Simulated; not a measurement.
# V_H in AlH3 (R-3c), charge +1

Aim: the structure, spin and electronic states of V_H in AlH3 (R-3c) with charge +1. The model is a cell of 64 host atoms with 1 H taken out.

Method: plane-wave PAW DFT, r2SCAN; relaxation and single points of a defect supercell at fixed charge in a uniform background.

Most raw output is cut from this account.

### Step 1. Starting point

The cell holds 63 atoms: 16 Al and 47 H. Cell: a = 9.364 Å, b = 9.364 Å, c = 9.364 Å, α = 56.5°, β = 56.5°, γ = 56.5°. It derives from AlH3 (space group R-3c). Nearest the centre at fractional (0.375, 0.561, 0.689): Al57 at 1.71 Å, Al25 at 1.71 Å, H28 at 2.41 Å, H23 at 2.41 Å, H30 at 2.41 Å, H13 at 2.41 Å, H55 at 2.42 Å, H27 at 2.42 Å. The cell carries charge +1.

Screening for the image-charge correction: ε∞ = (4.62, 4.62, 4.82), ε0 = (11.29, 11.29, 13.67), computed on the host (DFPT, PBEsol).

The cell's shortest repeat is 8.9 Å.

### Step 2. Relaxing the atoms, r2SCAN

Each atom starts 0.05 Å or so off its site in a random direction: a symmetric start keeps its symmetry, and would miss off-centre moves and Jahn–Teller distortions. Forces are taken at the zone centre alone. The cell holds 1 electron fewer than the neutral one, with a uniform background that keeps it neutral on the whole.

File qp1.relax/input.yaml:

```yaml
crystal:
  lattice:
    - [4.43282731, 2.55929407, 7.84086129]
    - [-4.43282731, 2.55929407, 7.84086129]
    - [0.0, -5.11858805, 7.84086132]
  atoms:
    - { symbol: Al, position: [0.25, 0.25, 0.25] }
    - { symbol: Al, position: [0.0, 0.0, 0.0] }
    - { symbol: H, position: [0.18866411, 0.375, 0.06133589] }
    - { symbol: H, position: [0.375, 0.06133589, 0.18866411] }
    - { symbol: H, position: [0.43866411, 0.31133589, 0.125] }
    - { symbol: H, position: [0.125, 0.43866411, 0.31133589] }
    - { symbol: H, position: [0.31133589, 0.125, 0.43866411] }
    - { symbol: H, position: [0.06133589, 0.18866411, 0.375] }
    - { symbol: Al, position: [0.25, 0.25, 0.75] }
    - { symbol: Al, position: [0.0, 0.0, 0.5] }
    - { symbol: H, position: [0.18866411, 0.375, 0.56133589] }
    - { symbol: H, position: [0.375, 0.06133589, 0.68866411] }
    - { symbol: H, position: [0.43866411, 0.31133589, 0.625] }
    - { symbol: H, position: [0.125, 0.43866411, 0.81133589] }
    - { symbol: H, position: [0.31133589, 0.125, 0.93866411] }
    - { symbol: H, position: [0.06133589, 0.18866411, 0.875] }
    - { symbol: Al, position: [0.25, 0.75, 0.25] }
    - { symbol: Al, position: [0.0, 0.5, 0.0] }
    - { symbol: H, position: [0.18866411, 0.875, 0.06133589] }
    - { symbol: H, position: [0.375, 0.56133589, 0.18866411] }
    - { symbol: H, position: [0.43866411, 0.81133589, 0.125] }
    - { symbol: H, position: [0.125, 0.93866411, 0.31133589] }
    - { symbol: H, position: [0.31133589, 0.625, 0.43866411] }
    - { symbol: H, position: [0.06133589, 0.68866411, 0.375] }
    - { symbol: Al, position: [0.25, 0.75, 0.75] }
    - { symbol: Al, position: [0.0, 0.5, 0.5] }
    - { symbol: H, position: [0.18866411, 0.875, 0.56133589] }
    - { symbol: H, position: [0.43866411, 0.81133589, 0.625] }
    - { symbol: H, position: [0.125, 0.93866411, 0.81133589] }
    - { symbol: H, position: [0.31133589, 0.625, 0.93866411] }
    - { symbol: H, position: [0.06133589, 0.68866411, 0.875] }
    - { symbol: Al, position: [0.75, 0.25, 0.25] }
    - { symbol: Al, position: [0.5, 0.0, 0.0] }
    - { symbol: H, position: [0.68866411, 0.375, 0.06133589] }
    - { symbol: H, position: [0.875, 0.06133589, 0.18866411] }
    - { symbol: H, position: [0.93866411, 0.31133589, 0.125] }
    - { symbol: H, position: [0.625, 0.43866411, 0.31133589] }
    - { symbol: H, position: [0.81133589, 0.125, 0.43866411] }
    - { symbol: H, position: [0.56133589, 0.18866411, 0.375] }
    - { symbol: Al, position: [0.75, 0.25, 0.75] }
    - { symbol: Al, position: [0.5, 0.0, 0.5] }
    - { symbol: H, position: [0.68866411, 0.375, 0.56133589] }
    - { symbol: H, position: [0.875, 0.06133589, 0.68866411] }
    - { symbol: H, position: [0.93866411, 0.31133589, 0.625] }
    - { symbol: H, position: [0.625, 0.43866411, 0.81133589] }
    - { symbol: H, position: [0.81133589, 0.125, 0.93866411] }
    - { symbol: H, position: [0.56133589, 0.18866411, 0.875] }
    - { symbol: Al, position: [0.75, 0.75, 0.25] }
    - { symbol: Al, position: [0.5, 0.5, 0.0] }
    - { symbol: H, position: [0.68866411, 0.875, 0.06133589] }
    - { symbol: H, position: [0.875, 0.56133589, 0.18866411] }
    - { symbol: H, position: [0.93866411, 0.81133589, 0.125] }
    - { symbol: H, position: [0.625, 0.93866411, 0.31133589] }
    - { symbol: H, position: [0.81133589, 0.625, 0.43866411] }
    - { symbol: H, position: [0.56133589, 0.68866411, 0.375] }
    - { symbol: Al, position: [0.75, 0.75, 0.75] }
    - { symbol: Al, position: [0.5, 0.5, 0.5] }
    - { symbol: H, position: [0.68866411, 0.875, 0.56133589] }
    - { symbol: H, position: [0.875, 0.56133589, 0.68866411] }
    - { symbol: H, position: [0.93866411, 0.81133589, 0.625] }
    - { symbol: H, position: [0.625, 0.93866411, 0.81133589] }
    - { symbol: H, position: [0.81133589, 0.625, 0.93866411] }
    - { symbol: H, position: [0.56133589, 0.68866411, 0.875] }
  host:
    repeats: [2, 2, 2]
    atoms:
      - { symbol: Al, position: [0.5, 0.5, 0.5] }
      - { symbol: Al, position: [0.0, 0.0, 0.0] }
      # ... 6 more atoms of the perfect host
total_charge: 1
basis:
  ecutwfc: 500
  xc_grid: 2
hamiltonian:
  xc: r2scan
kpoints:
  mp_grid: { grid: [1, 1, 1] }
scf:
  occupations: { method: fixed }
  max_iter: 80
output:
  forces: true
  charged_corrections:
    epsilon: [4.62, 4.62, 4.82]
    static_epsilon: [11.29, 11.29, 13.67]
    defect_position: [0.375, 0.55869, 0.69131]
relax:
  f_tol: 0.03
  max_steps: 80
  random_displacement: { amplitude: 0.05, seed: 4258 }
checkpoint:
  write: "../qp1.relax.run"
  compress: false
  write_wavefunctions: true
  write_every: 100000
```

On the command line:

```console
dft run input.yaml --threads 2 --pin off --max-ram 3768MiB --backend cpu --events-out ev --progress --plain --runs-dir out
```

Wall time 39 s (2 threads of Arm Neoverse V2, shared host); peak memory 0.76 GiB; 76 s of CPU time.

Relaxation path:

```csv
step,energy less that of the first step (eV),largest force component (eV/Å)
1,0.0000,2.4387
2,-1.3835,0.6684
3,-1.7352,0.2240
4,-1.7873,0.0802
5,-1.7922,0.0125
```

The atoms that moved most (Å, from the sites as typed, ahead of the random displacement, the mean shift of all atoms taken out):

```csv
atom,dx,dy,dz,length
Al25,-0.262,-0.026,0.180,0.319
Al57,0.153,0.214,-0.180,0.319
H29,-0.201,0.097,0.107,0.247
H37,0.017,0.222,-0.108,0.247
H35,0.076,-0.132,0.000,0.153
H13,-0.049,-0.002,0.097,0.108
H30,0.024,0.041,-0.095,0.107
Al32,0.069,0.025,-0.054,0.091
```

The largest force component ends at 0.0125 eV/Å, within the tolerance of 0.03 eV/Å. The energy fell by 1.79 eV, counted from the randomly displaced start.

Neighbours of the ideal centre at the end:

```csv
atom,distance (Å)
Al25,2.024
Al57,2.026
H30,2.302
H13,2.305
H55,2.337
H27,2.338
H28,2.374
H23,2.380
H42,2.392
H31,2.393
```

### Step 3. Levels and charges at this geometry

Defect states can disperse in a cell of this size, so the energy is taken again at a 2×2×2 shifted mesh, on the relaxed structure. This run also reports how far each state near the gap is spread.

The sampling is now a 2×2×2 shifted mesh.

File qp1.point/input.yaml:

```yaml
crystal:
  checkpoint: "../qp1.relax.run"
  host: checkpoint
total_charge: 1
basis:
  ecutwfc: 500
  xc_grid: 2
hamiltonian:
  xc: r2scan
kpoints:
  mp_grid: { grid: [2, 2, 2], shift: [0.5, 0.5, 0.5] }
scf:
  occupations: { method: fermi_dirac, width: 0.01 }
  max_iter: 80
output:
  forces: true
  eigenvalues: true
  charged_corrections:
    epsilon: [4.62, 4.62, 4.82]
    static_epsilon: [11.29, 11.29, 13.67]
    defect_position: [0.375, 0.55869, 0.69131]
  eigenstates: { localisation: true }
  populations: true
  band_densities: [{ bands: [v1, v1] }, { bands: [c1, c1] }]
  write_density: true
  write_potential: true
  volumetric_format: npy
checkpoint:
  read: "../qp1.relax.run"
  write: "../qp1.point.run"
  compress: false
  write_wavefunctions: false
  write_every: 100000
```

Run time: 45 s. Hardware: 2 threads; peak memory 1.3 GiB.

Under r2SCAN at a 2×2×2 shifted mesh the largest force component on this structure is 0.09 eV/Å.

States next to the filling edge at the first k-point, on the run's own zero (eigenstates.tsv). The participation number counts the atoms that a state is spread over, of 63; bands count from 0.

```csv
spin,band,energy (eV),occupation,participation,largest share on,share
both,41,0.238,2.00,36.4,H35,0.06
both,42,0.264,2.00,41.2,H60,0.04
both,43,0.678,2.00,35.3,H42,0.05
both,44,0.760,2.00,22.8,H59,0.09
both,45,0.798,2.00,32.9,H22,0.05
both,46,0.823,2.00,38.2,H5,0.04
both,47,4.454,0.00,48.3,Al57,0.04
both,48,4.989,0.00,32.9,Al25,0.08
both,49,5.425,0.00,55.8,Al49,0.03
both,50,5.489,0.00,58.9,Al25,0.02
both,51,5.559,0.00,55.9,Al25,0.03
```

Under r2SCAN at the first k-point of a 2×2×2 shifted mesh, the highest filled state is spread over 38 of 63 atoms, and the lowest empty one, 3.63 eV above it, is spread over 48 of 63 atoms.

Valence electrons by atom (Löwdin), nearest atoms first, with the excess over far atoms of the same element, which can also hold differences between inequivalent host sites (the log counts sites from 0):

```csv
atom,distance from the centre (Å),electrons,excess
Al25,2.02,2.121,-0.049
Al57,2.03,2.121,-0.049
H30,2.30,1.248,0.002
H13,2.31,1.248,0.002
H55,2.34,1.233,-0.013
H27,2.34,1.233,-0.013
H28,2.37,1.235,-0.011
H23,2.38,1.235,-0.011
```

Smooth density of the highest filled band in the ac plane at fractional y = 0.561, through the centre, with atoms of H within 0.45 Å of it.

Ten steps, logarithmic in the rise over the least value, from '0' (0.00 × 1e-2 Å⁻³) to '9' (4.73 × 1e-2 Å⁻³), each cell a mean:
```
33321246776423332134688642
24431135776532443213577652
23432013566432333201355542
23432101344322332211233321
34432100012113443222344311
24443100000012344323566532
23443210000001334323478853
22333210000001223322368974
32222221000000122222246765
21122333210000112233334554
21222345431011111234554333
23222356664212211235676521
34432346776413331124677641
24442235777522443113567642
23442113566531344211345542
23332012344321133321233321
23332124543210112223444311
23432235775310011123566532
23333236898531011112478853
22222235799742111111368974
32222223578753111111136775
21112222346653111233323554
20112344433432111234554333
21112356654211111235676521
```
Columns run along a (9.4 Å), rows up along c (9.4 Å). Atoms in or near the plane, at fractional coordinates: H at (0.37, 0.19), H at (0.31, 0.44), H at (0.31, 0.93), H at (0.88, 0.19), H at (0.87, 0.69), H at (0.81, 0.94).

Smooth density of the lowest empty band in the ac plane at fractional y = 0.561, through the centre, with atoms of H within 0.45 Å of it.

Ten steps, logarithmic in the rise over the least value, from '0' (0.000 Å⁻³) to '9' (0.084 Å⁻³), each cell a mean:
```
56530013567654431012212445
55531122245654431012221245
45432345422344432012221124
34333466654223332001222112
12223567776532221001233210
01123567887653210001234321
00013467888765310001245431
10002357889876421001135532
10000246899987531001123432
21000025789998642001234433
32100003689998742001234443
33211122368998752000134543
44311234446777752011124554
44421245543455542233212344
44431245554333332344431134
34321134554322332344442112
12221023454321222234443200
00110002344321111123444310
00000000233321110001234310
00000111223211000000023421
21111223344321000000123443
43211234555542100000134555
65321235666554210000124566
66421134677644320011123555
```
Columns run along a (9.4 Å), rows up along c (9.4 Å). Atoms in or near the plane, at fractional coordinates: H at (0.37, 0.19), H at (0.31, 0.44), H at (0.31, 0.93), H at (0.88, 0.19), H at (0.87, 0.69), H at (0.81, 0.94).

Valence density in the ac plane at fractional y = 0.561, through the centre, with atoms of H within 0.45 Å of it. It is the smooth field of the valence electrons, not physical close to the nuclei.

Values in e/Å³, 13 rows by 16 columns, each cell a mean:
```
0.1 0.2 0.1 0.1 0.2 0.5 0.4 0.1 0.1 0.2 0.1 0.1 0.2 0.5 0.4 0.1
0.2 0.2 0.1 0.1 0.1 0.2 0.2 0.2 0.2 0.2 0.2 0.1 0.1 0.2 0.2 0.2
0.1 0.1 0.1 0.0 0.0 0.0 0.1 0.1 0.1 0.1 0.1 0.1 0.1 0.2 0.1 0.1
0.1 0.1 0.1 0.0 0.0 0.0 0.0 0.0 0.0 0.1 0.1 0.1 0.2 0.8 0.8 0.1
0.1 0.0 0.0 0.0 0.0 0.0 0.0 0.0 0.0 0.0 0.0 0.0 0.1 0.4 0.8 0.3
0.1 0.1 0.0 0.0 0.1 0.1 0.1 0.1 0.1 0.0 0.0 0.1 0.1 0.2 0.2 0.2
0.1 0.2 0.1 0.1 0.2 0.5 0.3 0.1 0.2 0.2 0.1 0.1 0.2 0.5 0.3 0.1
0.1 0.2 0.2 0.1 0.1 0.4 0.4 0.2 0.1 0.3 0.2 0.1 0.1 0.3 0.3 0.2
0.1 0.2 0.1 0.1 0.1 0.1 0.1 0.1 0.1 0.2 0.1 0.1 0.1 0.1 0.1 0.1
0.1 0.1 0.1 0.1 0.2 0.4 0.3 0.1 0.1 0.1 0.1 0.1 0.2 0.5 0.3 0.1
0.1 0.0 0.0 0.0 0.1 0.8 1.0 0.2 0.1 0.1 0.1 0.0 0.1 0.7 1.1 0.3
0.1 0.0 0.0 0.0 0.1 0.2 0.4 0.3 0.1 0.0 0.0 0.0 0.1 0.2 0.4 0.3
0.1 0.1 0.0 0.1 0.2 0.2 0.2 0.1 0.1 0.1 0.0 0.1 0.2 0.3 0.2 0.1
```
Columns run along a (9.4 Å), rows up along c (9.4 Å). Atoms in or near the plane, at fractional coordinates: H at (0.37, 0.19), H at (0.31, 0.44), H at (0.31, 0.93), H at (0.88, 0.19), H at (0.87, 0.69), H at (0.81, 0.94).

### Step 4. A variation

The first relaxation is repeated from another random start, with a change in its input.

File qp1.try1/input.yaml:

```yaml
crystal:
  lattice:
    - [4.43282731, 2.55929407, 7.84086129]
    - [-4.43282731, 2.55929407, 7.84086129]
    - [0.0, -5.11858805, 7.84086132]
  atoms:
    - { symbol: Al, position: [0.25, 0.25, 0.25] }
    - { symbol: Al, position: [0.0, 0.0, 0.0] }
[... 10 atom lines left out ...]
    - { symbol: H, position: [0.43866411, 0.31133589, 0.625] }
    - { symbol: H, position: [0.125, 0.43866411, 0.81133589] }
[... 8 atom lines left out ...]
    - { symbol: H, position: [0.31133589, 0.625, 0.43866411] }
[... 1 atom line left out ...]
    - { symbol: Al, position: [0.25, 0.75, 0.75] }
[... 1 atom line left out ...]
    - { symbol: H, position: [0.18866411, 0.875, 0.56133589] }
    - { symbol: H, position: [0.43866411, 0.81133589, 0.625] }
[... 1 atom line left out ...]
    - { symbol: H, position: [0.31133589, 0.625, 0.93866411] }
    - { symbol: H, position: [0.06133589, 0.68866411, 0.875] }
[... 10 atom lines left out ...]
    - { symbol: H, position: [0.68866411, 0.375, 0.56133589] }
[... 2 atom lines left out ...]
    - { symbol: H, position: [0.625, 0.43866411, 0.81133589] }
[... 9 atom lines left out ...]
    - { symbol: H, position: [0.56133589, 0.68866411, 0.375] }
[... 1 atom line left out ...]
    - { symbol: Al, position: [0.5, 0.5, 0.5] }
[... 5 atom lines left out ...]
    - { symbol: H, position: [0.56133589, 0.68866411, 0.875] }
  host:
    repeats: [2, 2, 2]
    atoms:
      - { symbol: Al, position: [0.5, 0.5, 0.5] }
      - { symbol: Al, position: [0.0, 0.0, 0.0] }
      # ... 6 more atoms of the perfect host
total_charge: 1
basis:
  ecutwfc: 500
  xc_grid: 2
hamiltonian:
  xc: r2scan
kpoints:
  mp_grid: { grid: [1, 1, 1] }
scf:
  occupations: { method: fixed }
  max_iter: 80
output:
  forces: true
  charged_corrections:
    epsilon: [4.62, 4.62, 4.82]
    static_epsilon: [11.29, 11.29, 13.67]
    defect_position: [0.375, 0.55869, 0.69131]
relax:
  f_tol: 0.03
  max_steps: 40
  random_displacement: { amplitude: 0.1, seed: 4357 }
```

Elapsed: 36 s, on 2 threads; peak memory 0.74 GiB; 70 s of CPU time.

The change under test: another random start. Keys that steer the run, such as step limits, occupations and the start, can differ too, as the input shows.

Step by step:

```csv
step,energy less that of the first step (eV),largest force component (eV/Å)
1,0.0000,2.9369
2,-2.6777,1.1910
3,-3.6559,0.2654
4,-3.7323,0.0298
5,-3.7323,0.0297
```

The atoms that moved most (Å, from the sites as typed, ahead of the random displacement, the mean shift of all atoms taken out):

```csv
atom,dx,dy,dz,length
Al57,0.149,0.214,-0.179,0.316
Al25,-0.256,-0.025,0.181,0.315
H37,0.017,0.218,-0.106,0.243
H29,-0.193,0.093,0.110,0.241
H35,0.075,-0.126,0.001,0.146
Al32,0.066,0.026,-0.055,0.090
Al2,-0.055,-0.045,0.054,0.090
H13,-0.039,0.006,0.077,0.087
```

With the change (another random start) the relaxation ends 0.003 eV above the first, level with it.

From the caveats of place-levels on the r2SCAN run of this state at a 2×2×2 shifted mesh, each cut to its opening words:

- charge +1: how wide its charge is, is not read beside other atoms or cores, and a band state would take no correction
- charge +1: its alignment with the host at atomic sites is doubtful: the cell is too small to show whether the defect's potential has decayed: take a larger one
- charge +1: its sublattices stand up to 0.0139 Å off the host's, which by the two runs' forces adds about +0.02 eV to its energy against the host's, and moves the band [...]

The relaxation ends 59 meV an atom lower than the displaced start, with a largest force component of 0.030 eV/Å.

### Step 5. Outcome

| Quantity | Value |
| --- | --- |
| charge | +1 |
| total moment | none, the run has no spin polarisation |
| energy gained in the first finished relaxation of this state as set up | 1.79 eV, from the randomly displaced start |
| largest displacement from the ideal sites | 0.32 Å |
| atoms nearest to the centre | Al 2.02, Al 2.03, H 2.30, H 2.31, H 2.34, H 2.34, H 2.37, H 2.38, H 2.39, H 2.39 Å |
| correction by place-levels, image charge and alignment (r2SCAN) | 0.15 eV |
| highest filled state at the first k-point | spread over 38 of 63 atoms |
| lowest empty state at the first k-point | 3.63 eV above it, spread over 48 of 63 atoms |

At charge +1 the cell relaxes by 1.79 eV from its start (a figure that depends in part on that start) in its first finished relaxation; after the last one (r2SCAN) atoms stand up to 0.32 Å from the ideal sites; at the first k-point the highest filled state is spread over 38 of 63 atoms and the lowest empty one lies 3.63 eV above it. place-levels (r2SCAN) holds charge +1 at 0 μB, and puts (+1/0) at 2.81 eV above the valence top, with a gap of 3.03 eV. The energy fell by 1.792 eV from the randomly displaced start; against the sites as typed, Al25 ends farthest off, by 0.32 Å, once the mean shift is taken out. With the change (another random start) the relaxation ends 0.003 eV above the first, level with it. Keep in mind: the images are only 8.9 Å apart; r2SCAN makes the gap too small and tends to spread out bound carriers.

[Logs are printed without paths, hosts, clocks, repeated set-up lines and the standing remarks that a program may print on its own settings, such as how far it seeks lower states.]

[Hosts, paths, dates, database ids (printed as entryN), source tags and the programs' standing remarks are cut or masked in the printed files.]

[A defect's name tells the site on which it was built; relaxed atoms can leave that site.]

[For some hosts the program warned that the k-mesh of the response run may be too coarse for force constants and the static dielectric constant; such warnings are not shown here.]
